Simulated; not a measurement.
# The hydrogen on a lattice site H_C in SiC (F-43m) at charge +4

How does the lattice of SiC (F-43m) respond to H_C at charge +4, and which states lie at the filling edge? The model is a cell of 54 host atoms with 1 C taken out and 1 H put in.

Calculated with an electronic-structure code; plane-wave PAW DFT, r2SCAN; relaxation and single points of a defect supercell at fixed charge in a uniform background.

## Step 1: The starting structure

The cell holds 54 atoms: 27 Si, 26 C and 1 H. Its edges and angles: a = 9.242 Å, b = 9.242 Å, c = 9.242 Å, α = 60.0°, β = 60.0°, γ = 60.0°. It derives from SiC (space group F-43m). Nearest the centre at fractional (0.417, 0.417, 0.417): H28 at 0.00 Å, Si45 at 1.89 Å, Si33 at 1.89 Å, Si29 at 1.89 Å, Si27 at 1.89 Å, C34 at 3.08 Å, C30 at 3.08 Å, C46 at 3.08 Å. The cell carries charge +4.

The host's dielectric constants go in as inputs: 7.01 for the electrons alone, 10.34 with the ions, computed on the host (DFPT, PBEsol, on the LDA cell), and a cell off the functional's own equilibrium shifts the ionic part.

The cell's shortest repeat is 9.2 Å.

Spin is on, and the cell's moment is fixed at 1 μB.

## Step 2: Relaxing the atoms, r2SCAN

Each atom starts 0.05 Å or so off its site in a random direction: a symmetric start keeps its symmetry, and would miss off-centre moves and Jahn–Teller distortions. Forces are taken on a 2×2×2 shifted mesh. The cell holds 4 electrons fewer than the neutral one, with a uniform background that keeps it neutral on the whole. The electron count is odd, so at least one spin is unpaired; this run locks the moment at 1 μB.

Input file qp4_M1.relax/input.yaml:

```yaml
crystal:
  lattice:
    - [0.0, 6.53484224, 6.53484224]
    - [6.53484224, 0.0, 6.53484224]
    - [6.53484224, 6.53484224, 0.0]
  atoms:
    - { symbol: Si, position: [0.0, 0.0, 0.0] }
    - { symbol: C, position: [0.08333333, 0.08333333, 0.08333333] }
    - { symbol: Si, position: [0.0, 0.0, 0.33333333] }
    - { symbol: C, position: [0.08333333, 0.08333333, 0.41666667] }
    - { symbol: Si, position: [0.0, 0.0, 0.66666667] }
    - { symbol: C, position: [0.08333333, 0.08333333, 0.75] }
    - { symbol: Si, position: [0.0, 0.33333333, 0.0] }
    - { symbol: C, position: [0.08333333, 0.41666667, 0.08333333] }
    - { symbol: Si, position: [0.0, 0.33333333, 0.33333333] }
    - { symbol: C, position: [0.08333333, 0.41666667, 0.41666667] }
    - { symbol: Si, position: [0.0, 0.33333333, 0.66666667] }
    - { symbol: C, position: [0.08333333, 0.41666667, 0.75] }
    - { symbol: Si, position: [0.0, 0.66666667, 0.0] }
    - { symbol: C, position: [0.08333333, 0.75, 0.08333333] }
    - { symbol: Si, position: [0.0, 0.66666667, 0.33333333] }
    - { symbol: C, position: [0.08333333, 0.75, 0.41666667] }
    - { symbol: Si, position: [0.0, 0.66666667, 0.66666667] }
    - { symbol: C, position: [0.08333333, 0.75, 0.75] }
    - { symbol: Si, position: [0.33333333, 0.0, 0.0] }
    - { symbol: C, position: [0.41666667, 0.08333333, 0.08333333] }
    - { symbol: Si, position: [0.33333333, 0.0, 0.33333333] }
    - { symbol: C, position: [0.41666667, 0.08333333, 0.41666667] }
    - { symbol: Si, position: [0.33333333, 0.0, 0.66666667] }
    - { symbol: C, position: [0.41666667, 0.08333333, 0.75] }
    - { symbol: Si, position: [0.33333333, 0.33333333, 0.0] }
    - { symbol: C, position: [0.41666667, 0.41666667, 0.08333333] }
    - { symbol: Si, position: [0.33333333, 0.33333333, 0.33333333] }
    - { symbol: H, position: [0.41666667, 0.41666667, 0.41666667] }
    - { symbol: Si, position: [0.33333333, 0.33333333, 0.66666667] }
    - { symbol: C, position: [0.41666667, 0.41666667, 0.75] }
    - { symbol: Si, position: [0.33333333, 0.66666667, 0.0] }
    - { symbol: C, position: [0.41666667, 0.75, 0.08333333] }
    - { symbol: Si, position: [0.33333333, 0.66666667, 0.33333333] }
    - { symbol: C, position: [0.41666667, 0.75, 0.41666667] }
    - { symbol: Si, position: [0.33333333, 0.66666667, 0.66666667] }
    - { symbol: C, position: [0.41666667, 0.75, 0.75] }
    - { symbol: Si, position: [0.66666667, 0.0, 0.0] }
    - { symbol: C, position: [0.75, 0.08333333, 0.08333333] }
    - { symbol: Si, position: [0.66666667, 0.0, 0.33333333] }
    - { symbol: C, position: [0.75, 0.08333333, 0.41666667] }
    - { symbol: Si, position: [0.66666667, 0.0, 0.66666667] }
    - { symbol: C, position: [0.75, 0.08333333, 0.75] }
    - { symbol: Si, position: [0.66666667, 0.33333333, 0.0] }
    - { symbol: C, position: [0.75, 0.41666667, 0.08333333] }
    - { symbol: Si, position: [0.66666667, 0.33333333, 0.33333333] }
    - { symbol: C, position: [0.75, 0.41666667, 0.41666667] }
    - { symbol: Si, position: [0.66666667, 0.33333333, 0.66666667] }
    - { symbol: C, position: [0.75, 0.41666667, 0.75] }
    - { symbol: Si, position: [0.66666667, 0.66666667, 0.0] }
    - { symbol: C, position: [0.75, 0.75, 0.08333333] }
    - { symbol: Si, position: [0.66666667, 0.66666667, 0.33333333] }
    - { symbol: C, position: [0.75, 0.75, 0.41666667] }
    - { symbol: Si, position: [0.66666667, 0.66666667, 0.66666667] }
    - { symbol: C, position: [0.75, 0.75, 0.75] }
  host:
    repeats: [3, 3, 3]
    atoms:
      - { symbol: Si, position: [0.0, 0.0, 0.0] }
      - { symbol: C, position: [0.25, 0.25, 0.25] }
total_charge: 4
basis:
  ecutwfc: 500
  xc_grid: 2
hamiltonian:
  xc: r2scan
kpoints:
  mp_grid: { grid: [2, 2, 2], shift: [0.5, 0.5, 0.5] }
magnetization:
  spin_polarized: true
  initial_magnetization: 1
  spin_locking: { lock_magnetization: hard }
scf:
  occupations: { method: fixed }
  max_iter: 80
output:
  forces: true
  charged_corrections:
    epsilon: 7.01
    static_epsilon: 10.34
    defect_position: [0.416667, 0.416667, 0.416667]
relax:
  f_tol: 0.02
  max_steps: 80
  random_displacement: { amplitude: 0.05, seed: 8314 }
checkpoint:
  write: "../qp4_M1.relax.run"
  compress: false
  write_wavefunctions: true
  write_every: 100000
```

Run with:

```bash
> dft run input.yaml --threads 4 --pin off --max-ram 7536MiB --backend cpu --events-out ev --progress --plain --runs-dir out
```

Numbers of over 12 decimals in the logs are rounded to 6 here.

The log of the run:

```text
[... repeated set-up lines and file paths are left out, and long positions are rounded to six places ...]
Warning: This run holds its total moment fixed (magnetization.spin_locking.lock_magnetization: hard) and mixes its density by anderson or broyden (scf.mixing.algorithm, typed or taken by auto). [...]
Engine: dft, aarch64-unknown-linux-gnu
Pseudopotentials: kind: paw
Pseudopotential: Si, paw, valence charge 4, recommended cutoff 500 eV (meta_gga), Si.paw
Pseudopotential: C, paw, valence charge 4, recommended cutoff 500 eV (meta_gga), C.paw
Pseudopotential: H, paw, valence charge 1, recommended cutoff 500 eV (meta_gga), H.paw
Functional definition: r2SCAN
  parameter k0 = 0.174
  parameter k1 = 0.065
  parameter a1 = 4.9479
  exchange = r2scan_x(k0 = k0, k1 = k1, a1 = a1)
  correlation = r2scan_c
Crystal: 54 atoms, lattice volume = 558.130 Å³
Basis set: ecut = 500 eV, 14163 PW (Γ), exchange–correlation on 144×144×144 points (8 copies of the dense FFT grid, shifted against one another)
Bands: 159, of which v1, the nominal top of the filled ones, is band 105 counted from 1 (104 counted from 0)
Symmetry: 1 space group operations
k-points: 4 of 8 (time reversal used)
Non-local potential: Si, projectors of the file, l = 0: 2, l = 1: 2, l = 2: 2
Non-local potential: C, projectors of the file, l = 0: 2, l = 1: 2, l = 2: 1
Non-local potential: H, projectors of the file, l = 0: 2, l = 1: 1
PAW form: soft (Blöchl's): semilocal exchange-correlation on the pseudo side does not see the compensation charge
PAW frozen core: Si, regenerated for the run's functional (the file was generated under x = pbe(κ = 0.804, μ = 0.219515), c = pbe(β = 0.066725))
PAW frozen core: C, regenerated for the run's functional (the file was generated under x = pbe(κ = 0.804, μ = 0.219515), c = pbe(β = 0.066725))
PAW one-centre angular grid: Si, 302 points (default); XC on 160 Gauss nodes
PAW one-centre angular grid: C, 302 points (default); XC on 239 of its mesh's 2573 points in the sphere
PAW one-centre angular grid: H, 302 points (default); XC on 160 Gauss nodes
Initial density: superposition of atomic densities (chi_scale 0.1, normalization cell)
Starting moments: Σ|m| = 1 μB on 54 of 54 sites
Initial wavefunctions: pseudopotential atomic-orbital guess
Functional: x = r2scan, c = r2scan; τ floored in thin density (d = 2e-4 eV/Å³)
SCF iter   1: F=—  HF=-23906.933334 eV  |F-HF|=—  |Δ(HF+E_count)|=         —  Δρ=7.74e-2 (↑7.74e-2 ↓7.56e-2)  dr2=1.80e2  dr2_τ=3.98e0  dr2_m=1.00e-2  M=1.000 μB ∫|m|=1.001 μB  β_m=1.20  ethr=3.10e-3  ⟨swp⟩=4.0  Hψ=4416  notcnv=0  defer=402
preconditioner: auto → Resta (q_TF=auto, 2.316 Å⁻¹)  ε∞=3.8  [insulator: Δε(μ)=0.074 eV  Ē_g=13.539 eV  n_scr=112 (ndim 8)  ℏωp=22.7 eV  f_vac=0.000  ε∞_Penn≈3.8]
spin=Collinear: Resta preconditioning applied to the charge; magnetization (m = ρ↑ − ρ↓) channel mixes plain (no charge-response kernel on spin).
SCF iter   2: F=—  HF=-23872.418879 eV  |F-HF|=—  |Δ(HF+E_count)|=    3.45e1  Δρ=4.35e-2 (↑4.35e-2 ↓4.32e-2)  dr2=5.70e1  dr2_τ=3.84e-1  dr2_m=1.10e-3  M=1.000 μB ∫|m|=1.132 μB  β_m=1.20  ethr=3.10e-3  ⟨swp⟩=3.0  Hψ=2231  notcnv=0  defer=412  κ⁻¹=1.0e0(r=1)
SCF iter   3: F=—  HF=-23861.338154 eV  |F-HF|=—  |Δ(HF+E_count)|=    1.11e1  Δρ=1.57e-2 (↑1.56e-2 ↓1.57e-2)  dr2=3.97e0  dr2_τ=1.83e-2  dr2_m=5.78e-4  M=1.000 μB ∫|m|=1.190 μB  β_m=1.20  ethr=3.10e-3  ⟨swp⟩=3.0  Hψ=2217  notcnv=0  defer=410  κ⁻¹=6.7e-2(r=2)
SCF iter   4: F=—  HF=-23861.657665 eV  |F-HF|=—  |Δ(HF+E_count)|=   3.20e-1  Δρ=1.11e-2 (↑1.11e-2 ↓1.11e-2)  dr2=1.83e0  dr2_τ=8.56e-3  dr2_m=4.70e-5  M=1.000 μB ∫|m|=1.151 μB  β_m=1.20  ethr=1.90e-3  ⟨swp⟩=2.0  Hψ=889  notcnv=0  defer=420  κ⁻¹=3.3e-3(r=3)
SCF iter   5: F=—  HF=-23861.948611 eV  |F-HF|=—  |Δ(HF+E_count)|=   2.91e-1  Δρ=1.66e-3 (↑1.64e-3 ↓1.66e-3)  dr2=1.59e-1  dr2_τ=4.35e-4  dr2_m=2.01e-4  M=1.000 μB ∫|m|=1.109 μB  β_m=1.20  ethr=8.78e-4  ⟨swp⟩=2.6  Hψ=1365  notcnv=0  defer=419  κ⁻¹=1.2e-4(r=4)
SCF iter   6: F=—  HF=-23861.933010 eV  |F-HF|=—  |Δ(HF+E_count)|=   1.56e-2  Δρ=1.46e-3 (↑1.41e-3 ↓1.46e-3)  dr2=5.51e-2  dr2_τ=2.11e-4  dr2_m=3.69e-5  M=1.000 μB ∫|m|=1.121 μB  β_m=1.20  ethr=7.60e-5  ⟨swp⟩=2.4  Hψ=1014  notcnv=0  defer=420  κ⁻¹=9.5e-5(r=5)
SCF iter   7: F=—  HF=-23861.934147 eV  |F-HF|=—  |Δ(HF+E_count)|=   1.14e-3  Δρ=4.36e-4 (↑4.35e-4 ↓4.36e-4)  dr2=2.90e-3  dr2_τ=2.44e-5  dr2_m=1.52e-5  M=1.000 μB ∫|m|=1.135 μB  β_m=1.20  ethr=2.64e-5  ⟨swp⟩=3.0  Hψ=1410  notcnv=0  defer=420  κ⁻¹=4.8e-6(r=6)
SCF iter   8: F=—  HF=-23861.934418 eV  |F-HF|=—  |Δ(HF+E_count)|=   2.70e-4  Δρ=2.47e-4 (↑2.47e-4 ↓2.44e-4)  dr2=1.82e-3  dr2_τ=5.81e-6  dr2_m=2.11e-6  M=1.000 μB ∫|m|=1.130 μB  β_m=1.20  ethr=1.39e-6  ⟨swp⟩=2.0  Hψ=2004  notcnv=0  defer=420  κ⁻¹=2.5e-6(r=7)
SCF iter   9: F=—  HF=-23861.934559 eV  |F-HF|=—  |Δ(HF+E_count)|=   1.42e-4  Δρ=7.47e-5 (↑7.47e-5 ↓7.04e-5)  dr2=8.58e-5  dr2_τ=6.13e-7  dr2_m=2.13e-6  M=1.000 μB ∫|m|=1.126 μB  β_m=1.20  ethr=8.73e-7  ⟨swp⟩=3.0  Hψ=1796  notcnv=0  defer=420  κ⁻¹=4.0e-7(r=8)
SCF iter  10: F=—  HF=-23861.934586 eV  |F-HF|=—  |Δ(HF+E_count)|=   2.61e-5  Δρ=3.06e-5 (↑2.93e-5 ↓3.06e-5)  dr2=1.69e-5  dr2_τ=1.23e-7  dr2_m=6.91e-8  M=1.000 μB ∫|m|=1.128 μB  β_m=1.20  ethr=4.11e-8  ⟨swp⟩=2.5  Hψ=1734  notcnv=0  defer=420  κ⁻¹=2.4e-7(r=8)
SCF iter  11: F=—  HF=-23861.934586 eV  |F-HF|=—  |Δ(HF+E_count)|=   7.13e-7  Δρ=1.22e-5 (↑1.21e-5 ↓1.22e-5)  dr2=3.20e-6  dr2_τ=2.54e-8  dr2_m=5.81e-8  M=1.000 μB ∫|m|=1.129 μB  β_m=1.20  ethr=4.78e-9  ⟨swp⟩=3.1  Hψ=2977  notcnv=0  κ⁻¹=7.9e-7(r=8)
SCF iter  12: F=-23861.934585 eV  HF=-23861.934585 eV  |F-HF|=3.03e-7  |Δ(HF+E_count)|=   9.82e-7  Δρ=7.04e-6 (↑6.90e-6 ↓7.04e-6)  dr2=9.45e-7  dr2_τ=5.98e-9  dr2_m=4.82e-9  M=1.000 μB ∫|m|=1.128 μB  ethr=1.53e-9  ⟨swp⟩=3.0  Hψ=2588  notcnv=0
SCF 1 converged in 12 iterations: F = -23861.934585 eV  dr2 = 9.45e-7
  greatest PAW one-centre occupation: 0.667 electrons in one spin orbital (limit 2), on the C atom at site 31 (counted from 0), in its partial waves of l = 0
relax step   1: F+E_penalty+E_count = -23861.93458499 eV  Δ(F+E_penalty+E_count) = +0.000e0 eV  max|allowed force component| = 3.278e0 eV/Å  Δτ_max = 0.0000 Å  (12 SCF iters, dr2 threshold 1.00e-5 eV, accepted)
[... the SCF cycles and remarks between the steps are left out from here to the last step ...]
relax step   2: F+E_penalty+E_count = -23865.38599851 eV  Δ(F+E_penalty+E_count) = -3.451e0 eV  max|allowed force component| = 1.428e0 eV/Å  Δτ_max = 0.1961 Å  (8 SCF iters, dr2 threshold 1.00e-4 eV, accepted)
[...]
SCF iter   3: F=—  HF=-23866.224162 eV  |F-HF|=—  |Δ(HF+E_count)|=   1.45e-4  Δρ=8.10e-5 (↑8.10e-5 ↓7.46e-5)  dr2=1.18e-4  dr2_τ=2.07e-7  dr2_m=3.49e-7  M=1.000 μB ∫|m|=1.139 μB  β_m=1.20  ethr=5.29e-7  ⟨swp⟩=2.0  Hψ=1367  notcnv=0  defer=403  κ⁻¹=6.3e-2(r=2)
SCF iter   4: F=—  HF=-23866.224169 eV  |F-HF|=—  |Δ(HF+E_count)|=   6.80e-6  Δρ=3.09e-5 (↑3.09e-5 ↓2.71e-5)  dr2=2.02e-5  dr2_τ=6.03e-8  dr2_m=3.56e-7  M=1.000 μB ∫|m|=1.139 μB  β_m=1.20  ethr=5.65e-8  ⟨swp⟩=2.4  Hψ=1431  notcnv=0  defer=396  κ⁻¹=1.0e-2(r=3)
SCF iter   5: F=—  HF=-23866.223912 eV  |F-HF|=—  |Δ(HF+E_count)|=   2.57e-4  Δρ=1.36e-5 (↑1.29e-5 ↓1.36e-5)  dr2=3.69e-6  dr2_τ=1.25e-8  dr2_m=6.26e-9  M=1.000 μB ∫|m|=1.139 μB  β_m=1.20  ethr=9.64e-9  ⟨swp⟩=2.0  Hψ=1579  notcnv=0  defer=396  κ⁻¹=5.7e-4(r=4)
SCF iter   6: F=—  HF=-23866.223912 eV  |F-HF|=—  |Δ(HF+E_count)|=   5.94e-7  Δρ=6.31e-6 (↑6.31e-6 ↓5.10e-6)  dr2=6.09e-7  dr2_τ=3.45e-9  dr2_m=1.83e-8  M=1.000 μB ∫|m|=1.139 μB  β_m=1.20  ethr=1.77e-9  ⟨swp⟩=2.0  Hψ=1505  notcnv=0  defer=396  κ⁻¹=1.8e-4(r=5)
SCF iter   7: F=—  HF=-23866.223913 eV  |F-HF|=—  |Δ(HF+E_count)|=   2.76e-7  Δρ=2.74e-6 (↑2.73e-6 ↓2.74e-6)  dr2=1.38e-7  dr2_τ=8.53e-10  dr2_m=2.92e-9  M=1.000 μB ∫|m|=1.139 μB  β_m=1.20  ethr=2.91e-10  ⟨swp⟩=2.1  Hψ=1450  notcnv=0  defer=396  κ⁻¹=6.3e-5(r=6)
SCF iter   8: F=—  HF=-23866.223913 eV  |F-HF|=—  |Δ(HF+E_count)|=   6.92e-8  Δρ=1.27e-6 (↑1.25e-6 ↓1.27e-6)  dr2=2.09e-8  dr2_τ=2.20e-10  dr2_m=5.69e-10  M=1.000 μB ∫|m|=1.139 μB  β_m=1.20  ethr=4.78e-11  ⟨swp⟩=3.5  Hψ=3010  notcnv=0  κ⁻¹=1.4e-5(r=7)
SCF iter   9: F=-23866.223913 eV  HF=-23866.223913 eV  |F-HF|=4.51e-9  |Δ(HF+E_count)|=   1.49e-8  Δρ=6.61e-7 (↑6.61e-7 ↓6.33e-7)  dr2=6.79e-9  dr2_τ=4.22e-11  dr2_m=5.52e-11  M=1.000 μB ∫|m|=1.139 μB  ethr=9.99e-12  ⟨swp⟩=3.0  Hψ=2628  notcnv=0
SCF 15 converged in 9 iterations: F = -23866.223913 eV  dr2 = 6.79e-9
relax step  15: F+E_penalty+E_count = -23866.22391286 eV  Δ(F+E_penalty+E_count) = -1.733e-4 eV  max|allowed force component| = 1.340e-2 eV/Å  Δτ_max = 0.0319 Å  (9 SCF iters, accepted)
NSCF: frozen V_eff on 4 k-points
the band table was solved once a step of the walk had ended and its energy, with any forces and stress, was formed, with the checks that follow a solve (7530 applications of the Hamiltonian). They found nothing against the state; [...]
iter 1 solved again at ethr=3.25e-12 eV; its pass at ethr=3.10e-3 eV (dr2=6.79e-9 eV) is discarded
SCF iter   1: F=—  HF=-23866.223913 eV  |F-HF|=—  |Δ(HF+E_count)|=         —  Δρ=6.60e-7 (↑6.60e-7 ↓6.32e-7)  dr2=6.76e-9  dr2_τ=4.22e-11  dr2_m=5.48e-11  M=1.000 μB ∫|m|=1.139 μB  β_m=1.20  ethr=3.25e-12  ⟨swp⟩=2.0  Hψ=4309  notcnv=0
SCF iter   2: F=-23866.223913 eV  HF=-23866.223913 eV  |F-HF|=3.03e-9  |Δ(HF+E_count)|=   2.63e-9  Δρ=4.83e-7 (↑4.83e-7 ↓4.63e-7)  dr2=3.55e-9  dr2_τ=1.91e-11  dr2_m=8.65e-12  M=1.000 μB ∫|m|=1.139 μB  ethr=3.24e-12  ⟨swp⟩=2.0  Hψ=2134  notcnv=0
SCF 16 converged in 2 iterations: F = -23866.223913 eV  dr2 = 3.55e-9
NSCF: frozen V_eff on 4 k-points
the band table was solved once a step of the walk had ended and its energy, with any forces and stress, was formed, with the checks that follow a solve (4631 applications of the Hamiltonian). They found nothing against the state; [...]
SCF converged after 2 iterations
Stability not checked: this state was not tested for a lower state beside it, because the mixer in use, unlike msr1, does not test its closes by its own steps (another_mixer; see scf.mixing.algorithm and scf.lower_state_search)
Magnetization: 1.0000 μB (105.0000 up, 104.0000 down)
Absolute magnetization: 1.1420 μB (∫|ρ↑−ρ↓|, with the PAW one-centre terms)
Spin contamination: 0.0010 ħ² per cell (⟨S²⟩ above its minimum at these occupations)
Per-site moments (μB) at R_I (Å): [(0.00222539, 0.775842), (0.023771, 0.775296), (0.000195822, 0.773411), [... 51 left out ...]
Free energy (F): -23866.223913 eV
Harris-Foulkes:  -23866.223913 eV  (|F-HF|=3.03e-9)
Internal energy: -23866.223913 eV  (E = F + TS)
E sigma→0 (E₀):  -23866.223913 eV
Fermi energy:    9.075183 (↑ 8.989601, ↓ 9.075183) eV
--- Per-component energies (eV) ---
  E_band       = 623.630814
  E_kinetic    = 3519.466698
  E_local      = -2888.924043  (includes V_loc(G=0)·N_el)
  E_nonlocal   = 1322.840628
  E_hartree    = 923.346302
  E_xc         = -2651.354577
  E_vxc        = -3084.759706  (∫ρ·V_xc dr)
  E_paw        = -16643.282457  (= ΣΔE_a)
  E_vpaw       = -236.232768  (= ΣTr[D̂ρ^β])
  E_aug_tail   = -0.000180  (compensation charges beyond the density's cutoff)
  E_vtau       = 144.547579  (kinetic-family band-sum trace: ∫τ·v_τ [+ j·A + Jᵃ·Aᵃ] dr)
  E_ewald      = -7445.608474
  E_core_change = -2.707808  (= ΣΔE_core)
  E_smearing   = -0.000000  (= −TS)
  E_closure    = 0.000000  (closes the sum)
  E_deformation_potential = 71.707489  (in the stress; not in F)
  Σ components = -23866.223913   (vs F -23866.223913, Δ=0.00e0)
--- Forces (eV/Å), atoms counted from 1 ---
  atom   1  Si     0.00138017     0.00040324    -0.00801714
  atom   2  C      0.00060625     0.00012931     0.00490392
  [... 24 atoms left out ...]
  atom  27  Si    -0.00383391    -0.00657884    -0.00544053
  atom  28  H      0.00929537     0.00682562    -0.00552285
  atom  29  Si     0.01335828     0.01272296    -0.00228792
  atom  30  C     -0.00382341    -0.00446464     0.00133699
  [... 2 atoms left out ...]
  atom  33  Si    -0.00783721     0.00904959     0.00528441
  atom  34  C      0.00416468    -0.00036025    -0.00233974
  [... 5 atoms left out ...]
  atom  40  C     -0.00467956     0.00213643     0.00546980
  [... 3 atoms left out ...]
  atom  44  C     -0.00195696     0.00419866     0.00612909
  atom  45  Si     0.01153401    -0.01035613    -0.00387497
  atom  46  C      0.00399140     0.00084415     0.00338408
  [... 8 atoms left out ...]
  max |Σ_I F_I| component: 2.15e-3 eV/Å
--- Charged-cell corrections in eV (Makov–Payne, q = +4.000 e, ε = 10.340) ---
  F (periodic)     = -23866.223913  (uncorrected; the corrections below are reported, never added to it)
  E_corr1          = +3.908251  (monopole, q²α_M/2εL)
  F Makov-Payne    = -23862.315662  (F + E_corr1; no measured alignment; for a localised charge, not one spread in a band: unchecked)
  no potential alignment in this run, which stands beside a crystal: run the host's input off dft write-host-input, and read the two finished runs by dft place-levels (neither reads a slab, a wire or a sheet, whose cell leaves a vacuum)
--- Band table (eV; the first three rows and the last of 8) ---
  k-point 0 ↑: bands = ["-6.7732", "-5.7001", "-5.1243", "-5.1239", [... 151 left out ...] "17.8144", "17.8148", "17.9584", "17.9702"]
  k-point 1 ↑: bands = ["-6.4203", "-6.0495", "-5.6735", "-5.4278", [... 151 left out ...] "17.7663", "17.7785", "17.8840", "18.0042"]
  [... further k-points left out ...]
--- Relaxed structure (15 steps of the walk, 12 accepted, 0 SCFs on fresh bases) ---
  F+E_penalty+E_count = -23866.22391286 eV   max|allowed force component| = 1.340e-2 eV/Å
  atoms:
    - { symbol: Si, position: [-0.000271, -8.64602458394588e-5, 0.000169] }
    - { symbol: C, position: [0.082978, 0.083008, 0.083786] }
    [... 24 atoms left out ...]
    - { symbol: Si, position: [0.326249, 0.326236, 0.327119] }
    - { symbol: H, position: [0.405503, 0.405277, 0.406166] }
    - { symbol: Si, position: [0.320497, 0.320437, 0.703755] }
    - { symbol: C, position: [0.417513, 0.417487, 0.748253] }
    [... 2 atoms left out ...]
    - { symbol: Si, position: [0.320109, 0.703706, 0.321163] }
    - { symbol: C, position: [0.417471, 0.747597, 0.418302] }
    [... 5 atoms left out ...]
    - { symbol: C, position: [0.748025, 0.081818, 0.418422] }
    [... 3 atoms left out ...]
    - { symbol: C, position: [0.748044, 0.417472, 0.082749] }
    - { symbol: Si, position: [0.703692, 0.320151, 0.321141] }
    - { symbol: C, position: [0.747569, 0.417461, 0.418317] }
    [... 8 atoms left out ...]
```

Run time: 13 min. Hardware: 4 threads of Arm Neoverse V1, shared host; peak memory 3.2 GiB; 51 min of CPU time.

The steps of the relaxation:

```csv
step,energy less that of the first step (eV),largest force component (eV/Å)
1,0.0000,3.2780
2,-3.4514,1.4276
3,-4.2544,0.2399
4,-4.2746,0.0713
5,-4.2759,0.0206
6,-4.2762,0.0255
7,-4.2776,0.0660
8,-4.2773,0.1412
9,-4.2826,0.0643
10,-4.2854,0.0787
11,-4.2802,0.1423
12,-4.2886,0.0261
13,-4.2884,0.0444
14,-4.2892,0.0115
15,-4.2893,0.0134
```

Relaxation steps 8, 11, 13 were tried and not accepted.

The atoms that moved most (Å, from the sites as typed, ahead of the random displacement, the mean shift of all atoms taken out):

```csv
atom,dx,dy,dz,length
Si45,-0.166,0.162,0.161,0.282
Si33,0.162,-0.166,0.161,0.282
Si29,0.158,0.159,-0.163,0.277
H28,-0.143,-0.142,-0.142,0.247
Si27,-0.087,-0.087,-0.088,0.151
Si17,0.027,0.004,0.005,0.027
Si41,0.004,0.026,0.005,0.027
Si49,0.006,0.005,0.026,0.027
```

The largest force component ends at 0.0134 eV/Å, within the tolerance of 0.02 eV/Å. The energy fell by 4.29 eV, counted from the randomly displaced start.

Neighbours of H28 at the end:

```csv
atom,distance (Å)
Si27,1.791
Si29,2.257
Si45,2.262
Si33,2.263
C26,2.872
C22,2.873
C10,2.874
C44,3.086
C40,3.086
C24,3.087
C12,3.087
C32,3.088
C16,3.089
```

(Continued in part 2 of 2.)

[Logs are printed without paths, hosts, clocks, repeated set-up lines and the standing remarks that a program may print on its own settings, such as how far it seeks lower states.]

[Hosts, paths, dates, database ids (printed as entryN), source tags and the programs' standing remarks are cut or masked in the printed files.]

[A defect's name tells the site on which it was built; relaxed atoms can leave that site.]

[For some hosts the program warned that the k-mesh of the response run may be too coarse for force constants and the static dielectric constant; such warnings are not shown here.]
